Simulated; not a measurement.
# Ca_Zn (−1) in a 54-atom cell of ZnS (F-43m), part 2 of 2

How does the lattice of ZnS (F-43m) respond to Ca_Zn at charge −1, and which states lie at the filling edge? The model is a cell of 54 host atoms with 1 Zn taken out and 1 Ca put in.

Plane-wave PAW DFT, r2SCAN; relaxation and single points of a defect supercell at fixed charge in a uniform background.

So far: Set-up; Geometry, r2SCAN.

## (3) Single point

Level of this step: plane-wave PAW DFT, r2SCAN; single point of a charged defect supercell on the structure relaxed with r2SCAN; PAW set soft_1.

Defect states can disperse in a cell of this size, so the energy is taken again at a 2×2×2 shifted mesh, on the relaxed structure. This run also reports how far each state near the gap is spread, and the spin density at the nuclei.

The sampling is now a 2×2×2 shifted mesh.

File qm1_M1.point/input.yaml:

```yaml
crystal:
  checkpoint: "../qm1_M1.relax.run"
  host: checkpoint
total_charge: -1
basis:
  ecutwfc: 500
  xc_grid: 2
hamiltonian:
  xc: r2scan
  pseudopotentials: { kind: paw, paw: { folder: soft_1 } }
kpoints:
  mp_grid: { grid: [2, 2, 2], shift: [0.5, 0.5, 0.5] }
magnetization:
  spin_polarized: true
  initial_magnetization: 1
  spin_locking: { lock_magnetization: hard }
scf:
  occupations: { method: fermi_dirac, width: 0.01 }
  max_iter: 80
output:
  forces: true
  eigenvalues: true
  charged_corrections:
    epsilon: 6.09
    static_epsilon: 9.21
    defect_position: [0.666667, 0.333333, 0.666667]
  eigenstates: { localisation: true }
  populations: true
  efg: {}
  band_densities: [{ bands: [v1, v1] }, { bands: [c1, c1] }]
  write_density: true
  write_potential: true
  volumetric_format: npy
checkpoint:
  read: "../qm1_M1.relax.run"
  write: "../qm1_M1.point.run"
  compress: false
  write_wavefunctions: false
  write_every: 100000
```

Started as:

```sh
dft run input.yaml --threads 4 --pin off --max-ram 15073MiB --backend cpu --events-out ev --progress --plain --runs-dir out
```

Numbers of over 12 decimals in the logs are rounded to 6 here.

The log of the run:

```text
[...]
crystal.checkpoint: the structure is that of <dir>, a `relax` run, at its step 5: its result, under r2scan at a charge of -1 e; 54 atoms read, 0 with a starting moment; crystal.structure_sha256 for this input is
[...]
Crystal: 54 atoms, lattice volume = 1057.178 Å³
Basis set: ecut = 500 eV, 26813 PW (Γ), exchange–correlation on 180×180×180 points (8 copies of the dense FFT grid, shifted against one another)
Bands: 297, of which v1, the nominal top of the filled ones, is band 243 counted from 1 (242 counted from 0)
Symmetry: 1 space group operations
[...]
k-points: 4 of 8 (time reversal used)
[...]
Stability of the state it starts from, as read at its close in the collinear treatment: not read, because the mixer in use, unlike msr1, does not test its closes by its own steps (another_mixer); its run was given moments
Starting moments: Σ|m| = 1 μB on 54 of 54 sites; this step starts from the density that it was given
[...]
SCF iter  12: F=-112791.364130 eV  HF=-112791.364130 eV  |F-HF|=8.56e-9  |Δ(HF+E_count)|=   1.27e-8  Δρ=9.73e-7 (↑8.98e-7 ↓9.73e-7)  dr2=2.99e-8  dr2_τ=1.97e-10  dr2_m=2.09e-10  M=1.000 μB ∫|m|=1.011 μB  ethr=1.11e-11  ⟨swp⟩=8.0  Hψ=14296  notcnv=0
SCF 1 converged in 12 iterations: F = -112791.364130 eV  dr2 = 2.99e-8
[...]
this state was not tested for a lower state beside it, because the mixer in use, unlike msr1, does not test its closes by its own steps (another_mixer; see scf.mixing.algorithm and scf.lower_state_search)
SCF converged after 12 iterations
Magnetization: 1.0000 μB (243.0000 up, 242.0000 down)
Absolute magnetization: 1.0181 μB (∫|ρ↑−ρ↓|, with the PAW one-centre terms)
[...]
Per-site moments (μB) at R_I (Å): [(0.00557178, 0.960697), (0.00358093, 0.950513), (0.00521046, 0.959898), [... 51 left out ...]
Free energy (F): -112791.364130 eV
[...]
Internal energy: -112791.362021 eV  (E = F + TS)
E sigma→0 (E₀):  -112791.363075 eV
Entropy (-TS):   -0.002109 eV (-0.039 meV/atom)
Fermi energy:    9.143647 (↑ 9.476396, ↓ 7.223223) eV
[...]
--- Forces (eV/Å), atoms counted from 1 ---
  atom   1  Zn     0.02790845     0.03001010     0.02689412
  atom   2  S     -0.04279958     0.02053346    -0.04142290
  [... 2 atoms left out ...]
  atom   5  Zn     0.08974216    -0.00007910     0.01578141
  [... 16 atoms left out ...]
  atom  22  S     -0.02210947    -0.02505591    -0.02373034
  [... 1 atom left out ...]
  atom  24  S      0.04784790     0.04784874    -0.04241869
  [... 3 atoms left out ...]
  atom  28  S      0.04850106    -0.04122864     0.04887609
  atom  29  Zn     0.02008703     0.06741631     0.06952914
  [... 10 atoms left out ...]
  atom  40  S     -0.04184541     0.04964512     0.05174138
  atom  41  Zn     0.06863275     0.02008464     0.06738905
  [... 1 atom left out ...]
  atom  43  Zn    -0.02409059    -0.02617889     0.01392159
  [... 1 atom left out ...]
  atom  45  Zn     0.06943916     0.07573652     0.02047610
  [... 1 atom left out ...]
  atom  47  Ca    -0.06008697    -0.05611420    -0.05713612
  [... 7 atoms left out ...]
  max |Σ_I F_I| component: 1.10e-3 eV/Å
--- PAW observables at the nuclei: V_zz in 10²¹ V/m², potentials from the cell's mean, atoms counted from 1 ---
  [... 8 lines on atoms farther from the defect left out ...]
  atom   5  Zn V_zz =    -1.046253   η = 0.4548   by run symmetry: allowed
            electrostatic potential = -3942.487547 V   contact ρ = 169879.104813 e/Å³   contact ρ_s (e/Å³): all electrons +0.377210, valence +0.375314
  [... 32 lines on atoms farther from the defect left out ...]
  atom  22  S  V_zz =    -8.561030   η = 0.0017   by run symmetry: allowed
[...]
atom  24  S  V_zz =    -8.954832   η = 0.0254   by run symmetry: allowed
[...]
atom  28  S  V_zz =    -8.960389   η = 0.0229   by run symmetry: allowed
[...]
atom  29  Zn V_zz =    -0.964850   η = 0.9184   by run symmetry: allowed
[...]
atom  40  S  V_zz =    -8.908983   η = 0.0239   by run symmetry: allowed
[...]
atom  41  Zn V_zz =    -0.973332   η = 0.8930   by run symmetry: allowed
[...]
atom  43  Zn V_zz =    -1.064628   η = 0.8154   by run symmetry: allowed
[...]
atom  45  Zn V_zz =    -0.989245   η = 0.8569   by run symmetry: allowed
[...]
atom  47  Ca V_zz =    +0.506766   η = 0.1529   by run symmetry: allowed
[...]
--- Charged-cell corrections in eV (Makov–Payne, q = -1.000 e, ε = 6.090 of the electrons, 9.210 with the ions) ---
[...]
E_corr1          = +0.335193  (monopole, q²α_M/2εL)
  F Makov-Payne    = n/a  (the rows are of the electrons' constant alone; dft place-levels tells what screens the charge)
[...]
--- Band table (eV; the first three rows and the last of 8) ---
[...]
[... further k-points left out ...]
--- Löwdin populations: 54 sites ---
  site symbol       q [e]    m [muB]
     0     Zn     10.6854     0.0109
     1      S      7.1388     0.0029
  [... 2 atoms left out ...]
     4     Zn     10.6764     0.0069
  [... 16 atoms left out ...]
    21      S      7.2030     0.0042
  [... 1 atom left out ...]
    23      S      7.2061     0.0039
  [... 3 atoms left out ...]
    27      S      7.2061     0.0039
    28     Zn     10.6785     0.0089
  [... 10 atoms left out ...]
    39      S      7.2055     0.0039
    40     Zn     10.6784     0.0088
  [... 1 atom left out ...]
    42     Zn     10.6788     0.0082
  [... 1 atom left out ...]
    44     Zn     10.6783     0.0088
  [... 1 atom left out ...]
    46     Ca      8.4301     0.0097
  [... 7 atoms left out ...]
  spilling = 0.012113 (of n_electrons = 485.000000)
--- Band densities, each state counted as filled ---
  window                                       electrons  max residual (eV)  cut levels
  bands: [v1, v1]                    1.000000 + 1.000000             2.7e-4           0
  bands: [c1, c1]                    1.000000 + 1.000000             2.0e-4           0
```

It took 8.4 min on 4 threads of Arm Neoverse V1, shared host; peak memory 8.1 GiB.

Under r2SCAN at a 2×2×2 shifted mesh the largest force component on this structure is 0.10 eV/Å.

From eigenstates.tsv, first k-point; energies on the run's zero. The participation number counts the atoms that a state is spread over, of 54; bands count from 0.

| spin | band | energy (eV) | occupation | participation | largest share on | share |
| --- | --- | --- | --- | --- | --- | --- |
| down | 236 | 5.035 | 1.00 | 26.9 | S28 | 0.09 |
| down | 237 | 5.175 | 1.00 | 22.9 | S22 | 0.14 |
| down | 238 | 5.231 | 1.00 | 32.7 | S40 | 0.09 |
| down | 239 | 5.233 | 1.00 | 32.2 | S28 | 0.07 |
| down | 240 | 5.596 | 1.00 | 41.1 | S40 | 0.04 |
| down | 241 | 5.597 | 1.00 | 41.0 | S32 | 0.04 |
| down | 242 | 8.843 | 0.00 | 51.5 | Zn3 | 0.03 |
| down | 243 | 9.540 | 0.00 | 44.5 | Zn41 | 0.03 |
| down | 244 | 9.712 | 0.00 | 39.2 | Zn21 | 0.07 |
| down | 245 | 9.821 | 0.00 | 48.5 | Ca47 | 0.04 |
| down | 246 | 9.822 | 0.00 | 48.5 | Ca47 | 0.04 |
| up | 237 | 5.160 | 1.00 | 22.9 | S22 | 0.14 |
| up | 238 | 5.221 | 1.00 | 33.0 | S40 | 0.08 |
| up | 239 | 5.223 | 1.00 | 32.6 | S28 | 0.07 |
| up | 240 | 5.588 | 1.00 | 41.2 | S40 | 0.04 |
| up | 241 | 5.588 | 1.00 | 41.1 | S32 | 0.04 |
| up | 242 | 8.796 | 1.00 | 51.6 | Zn19 | 0.03 |
| up | 243 | 9.497 | 0.11 | 44.0 | Zn41 | 0.03 |
| up | 244 | 9.664 | 0.00 | 39.6 | Zn21 | 0.06 |
| up | 245 | 9.778 | 0.00 | 47.7 | Ca47 | 0.04 |
| up | 246 | 9.779 | 0.00 | 47.8 | Ca47 | 0.04 |
| up | 247 | 9.790 | 0.00 | 45.7 | Zn13 | 0.05 |

Valence electrons by atom (Löwdin), nearest atoms first, with the excess over far atoms of the same element, which can also hold differences between inequivalent host sites (the log counts sites from 0):

| atom | distance from the centre (Å) | electrons | excess |
| --- | --- | --- | --- |
| Ca47 | 0.04 | 8.430 | - |
| S22 | 2.56 | 7.203 | 0.064 |
| S40 | 2.60 | 7.206 | 0.067 |
| S28 | 2.61 | 7.206 | 0.067 |
| S24 | 2.61 | 7.206 | 0.067 |
| Zn41 | 3.85 | 10.678 | -0.006 |
| Zn29 | 3.85 | 10.679 | -0.006 |
| Zn45 | 3.85 | 10.678 | -0.006 |

The atoms' spheres hold 0.30 of the 1 μB, none over 0.02 μB.

Contact couplings A = (2/3) μ0 ge μB gN μN ρs / (2S h), for each element's most abundant magnetic isotope:

| atom | isotope | distance from the centre (Å) | contact spin density (e/Å³) | A (MHz) |
| --- | --- | --- | --- | --- |
| Zn13 | 67Zn | 6.60 | 0.917 | 38.1 |
| S12 | 33S | 4.47 | 0.663 | 33.7 |
| S44 | 33S | 4.47 | 0.660 | 33.6 |
| S54 | 33S | 4.47 | 0.659 | 33.5 |
| S30 | 33S | 4.46 | 0.645 | 32.8 |
| S46 | 33S | 4.47 | 0.644 | 32.8 |
| S42 | 33S | 4.46 | 0.644 | 32.8 |
| S10 | 33S | 4.47 | 0.608 | 30.9 |
| S6 | 33S | 4.47 | 0.607 | 30.9 |
| S8 | 33S | 7.00 | 0.607 | 30.9 |

Spin density in the ac plane at fractional y = 0.333, through the centre, with atoms of Zn and Ca within 0.45 Å of it.

Values in units of 1e-3 e/Å³, 13 rows by 16 columns, each cell a mean:
```
0.8 0.8 0.7 1.0 0.3 1.3 1.5 1.0 0.8 0.4 0.8 1.3 1.0 0.7 0.7 0.4
0.8 0.8 0.7 1.7 0.2 1.8 3.1 2.0 0.3 0.2 1.2 2.5 2.1 0.4 0.7 0.7
1.2 1.0 0.8 0.6 0.4 2.0 3.1 3.0 2.0 1.1 1.4 2.3 2.7 2.2 0.8 0.7
1.5 1.6 1.0 0.8 0.8 2.1 3.5 3.0 2.6 3.1 5.0 2.3 2.3 2.5 2.3 1.2
0.9 1.0 0.6 0.4 0.1 1.0 1.5 1.5 1.1 1.6 4.7 5.1 2.1 1.1 1.1 0.7
0.8 0.8 0.3 0.1 0.2 0.5 1.0 0.9 0.4 0.2 1.3 2.7 2.0 0.5 0.0 0.6
1.4 1.1 0.9 0.6 0.2 0.8 1.1 1.4 1.6 0.3 1.3 2.6 2.7 2.0 0.6 1.0
1.4 1.2 1.0 1.1 0.9 1.4 1.6 1.2 1.2 1.0 1.7 3.4 3.2 3.1 2.7 1.3
1.3 0.9 0.7 0.7 0.5 1.3 1.4 1.1 0.7 0.5 1.0 1.9 2.4 1.8 1.8 1.1
0.4 0.6 0.2 0.2 0.3 0.5 1.0 0.5 0.1 0.1 0.1 0.6 0.7 0.3 0.5 0.4
0.9 1.1 0.7 0.0 0.2 0.7 1.1 0.9 0.6 0.1 0.4 0.8 0.8 0.9 1.6 1.0
1.4 1.3 1.1 0.8 0.5 0.8 1.1 1.1 0.9 0.5 0.9 1.4 1.0 0.8 0.6 0.7
1.6 1.6 1.1 0.9 0.4 1.3 1.3 1.5 1.2 0.6 0.9 1.5 1.5 0.8 0.9 0.8
```
Columns run along a (11.4 Å), rows up along c (11.4 Å). Atoms in or near the plane, at fractional coordinates: Zn at (0.00, 0.00), Zn at (0.00, 0.33), Zn at (0.00, 0.67), Zn at (0.33, 0.00), Zn at (0.33, 0.33), Zn at (0.33, 0.67), Zn at (0.67, 0.00), Zn at (0.67, 0.33), Ca at (0.67, 0.67).

Electrostatic potential energy in the ac plane at fractional y = 0.333, through the centre, with atoms of Zn and Ca within 0.45 Å of it. With pseudopotentials it is smooth inside the atoms' cores, unlike the true potential.

Ten even steps from '_' (-59 eV) to '@' (10 eV), each cell a mean:
```
__..==%%@@@@@@@@%%++..__::**@@@@@@@@@@%%==..__--##@@@@@@@@@@**::
++==**%%@@%%##%%%%%%##++++##@@@@%%%%%%@@%%##++**%%@@@@%%##%%@@##
@@@@@@@@@@%%##**##@@@@@@@@@@@@@@@@%%%%@@@@@@@@@@@@@@@@%%**##%%@@
@@@@@@@@@@@@@@%%%%%%@@@@@@@@@@@@@@@@@@@@@@@@@@@@@@@@@@@@%%%%%%@@
@@@@@@@@@@@@@@@@@@@@@@@@@@@@@@@@@@@@@@@@@@@@@@@@@@@@@@@@@@@@@@@@
%%@@@@@@@@@@@@@@%%##%%@@@@@@@@@@@@@@%%####%%%%@@@@@@@@@@@@%%%%##
==##@@@@@@@@@@%%++----++%%@@@@@@@@@@##++::--**%%@@@@@@@@@@##==::
__::**@@@@@@@@@@++..____==%%@@@@@@@@%%++..__..++%%@@@@@@@@%%==__
____==%%@@@@@@@@%%++..__::**@@@@@@@@@@##==..__--##@@@@@@@@@@##--
**++**%%@@%%##%%%%%%##++++##@@@@%%%%@@@@%%**++**##@@@@@@%%%%@@%%
@@@@@@@@@@@@##**##@@@@@@@@@@@@@@%%##%%@@@@@@%%%%%%@@@@@@%%##%%@@
@@@@@@@@@@@@@@%%%%%%@@@@@@@@@@@@@@%%%%%%@@@@@@@@@@@@@@@@@@%%%%@@
@@@@@@@@@@@@@@@@@@@@@@@@@@@@@@@@@@@@@@@@@@@@@@@@@@@@@@@@@@@@@@@@
@@@@@@@@@@@@@@@@%%##%%@@@@@@@@@@@@@@@@%%%%%%@@@@@@@@@@@@@@@@%%%%
==##@@@@@@@@@@%%**--::++%%@@@@@@@@@@%%++--==**@@@@@@@@@@@@##==--
__::##@@@@@@@@@@**..____==%%@@@@@@@@%%==____..++@@@@@@@@@@##--__
____==%%@@@@@@@@%%++..__::**@@@@@@@@@@##--____--##@@@@@@@@@@**::
++==++%%@@%%##%%%%%%##++++##@@@@%%##%%%%%%**==++##@@@@%%##%%@@##
@@%%%%@@@@%%##**##@@@@@@@@@@@@@@%%##**%%@@@@%%%%@@@@@@%%**##%%@@
@@@@@@@@@@@@@@%%%%%%@@@@@@@@@@@@@@%%%%%%@@@@@@@@@@@@@@@@%%%%%%@@
@@@@@@@@@@@@@@@@@@@@@@@@@@@@@@@@@@@@@@@@@@@@@@@@@@@@@@@@@@@@@@@@
@@@@@@@@@@@@@@@@%%##%%@@@@@@@@@@@@@@@@####%%@@@@@@@@@@@@@@%%%%%%
==##@@@@@@@@@@%%++::::++%%@@@@@@@@@@%%==::::++%%@@@@@@@@@@##==::
__::##@@@@@@@@@@++..____==%%@@@@@@@@%%++____..++%%@@@@@@@@##--__
```
Columns run along a (11.4 Å; values clipped at the 3rd and 97th percentile), rows up along c (11.4 Å). Atoms in or near the plane, at fractional coordinates: Zn at (0.00, 0.00), Zn at (0.00, 0.33), Zn at (0.00, 0.67), Zn at (0.33, 0.00), Zn at (0.33, 0.33), Zn at (0.33, 0.67), Zn at (0.67, 0.00), Zn at (0.67, 0.33), Ca at (0.67, 0.67).

Valence density in the ac plane at fractional y = 0.333, through the centre, with atoms of Zn and Ca within 0.45 Å of it. It is the smooth field of the valence electrons, not physical close to the nuclei.

Ten steps, logarithmic in the rise over the least value, from '0' (0 e/Å³) to '9' (31 e/Å³), each cell a mean:
```
87311111137852111111477421111126
33211222212321112221123211222212
11001122211000011221100001122221
00000112211000000111100000012221
00000001111000000001000000001111
10000001121000000012210000000111
42000001255310000014553100000135
96210001369841000014566410000148
87411111147852111112456421011125
33211222212332112211133321112111
11001122211100112221100000112221
10000112221000001222100000011221
10000001111000000111100000001111
10000001111000000011110000000111
42000001245310000013542100000135
96210001269841000013797310000148
97311111137862111112588421111126
33211222212332112221133311222212
11111122211110112222111111122221
00000112211000001222110000012221
00000001111000000111110000001111
10000001121000000011210000000111
42000001356310000013563100000245
96200001379841101113798310000158
```
Columns run along a (11.4 Å), rows up along c (11.4 Å). Atoms in or near the plane, at fractional coordinates: Zn at (0.00, 0.00), Zn at (0.00, 0.33), Zn at (0.00, 0.67), Zn at (0.33, 0.00), Zn at (0.33, 0.33), Zn at (0.33, 0.67), Zn at (0.67, 0.00), Zn at (0.67, 0.33), Ca at (0.67, 0.67).

From the caveats of place-levels on the r2SCAN run of this state at a 2×2×2 shifted mesh, each cut to its opening words:

- charge −1 (1 μB): it parts from the run at its places by a charge that spreads by about 3.4 Å along one vector (1.6 Å or more is wide), by its potential at epsilon 6.09, taken [...]
- charge −1 (1 μB): a band-filling correction moves a carrier to the host's band edge, which changes its energy by -1.057 eV
- charge −1 (1 μB): its alignment with the host at atomic sites is doubtful: the mean over the far sites moves by +0.0637 eV from their farther parts to their nearer, more than [...]
- charge −1 (1 μB): its moments are held at its close (magnetization.spin_locking), by a field of 0.317 eV a Bohr magneton, and its energy and levels are of the state that this [...]
- charge −1 (1 μB): flagged: stability check not made

## (4) Outcome

| Item | Value |
| --- | --- |
| charge | −1 |
| total moment | 1.00 μB, locked in the input |
| energy gained in the first finished relaxation of this state as set up | 2.28 eV, from the randomly displaced start |
| largest displacement from the ideal sites | 0.27 Å |
| neighbours of Ca47 | S 2.59, S 2.59, S 2.59, S 2.61, Zn 3.82, Zn 3.83, Zn 3.83, Zn 3.86, Zn 3.86, Zn 3.86, Zn 3.87, Zn 3.87, Zn 3.87, Zn 3.88 Å |
| move of Ca47 off its site | 0.05 Å |
| states at the filling edge | filled in part |

**Reading.** At charge −1 the cell relaxes by 2.28 eV from its start (a figure that depends in part on that start) in its first finished relaxation; after the last one (r2SCAN) atoms stand up to 0.27 Å from the ideal sites. place-levels (r2SCAN) holds charge −1 at 1 μB, and puts (0/−1) at 2.72 eV (with band filling) above the valence top, with a gap of 2.70 eV. The energy fell by 2.278 eV from the randomly displaced start; against the sites as typed, S28 ends farthest off, by 0.27 Å, once the mean shift is taken out. Against a neutral run at the same places, place-levels reads the difference in charge as wide (3.38 Å where it is widest against the cell, wide from 1.62 Å); the carrier so read can be that of either run. Under r2SCAN at a 2×2×2 shifted mesh, some levels at the filling edge are filled in part, under a smearing of 0.01 eV. Under r2SCAN at a 2×2×2 shifted mesh, the place-levels run that reads this state adds a band-filling term of -1.06 eV, which it does where it finds carriers beyond a band edge of the host. Under r2SCAN the spin or a carrier reads as spread out; as far as it is, those hyperfine couplings shrink as the cell grows and aren't those of a centre alone. Limits: r2SCAN makes the gap too small and tends to spread out bound carriers.

[Logs are printed without paths, hosts, clocks, repeated set-up lines and the standing remarks that a program may print on its own settings, such as how far it seeks lower states.]

[Hosts, paths, dates, database ids (printed as entryN), source tags and the programs' standing remarks are cut or masked in the printed files.]

[A defect's name tells the site on which it was built; relaxed atoms can leave that site.]

[For some hosts the program warned that the k-mesh of the response run may be too coarse for force constants and the static dielectric constant; such warnings are not shown here.]
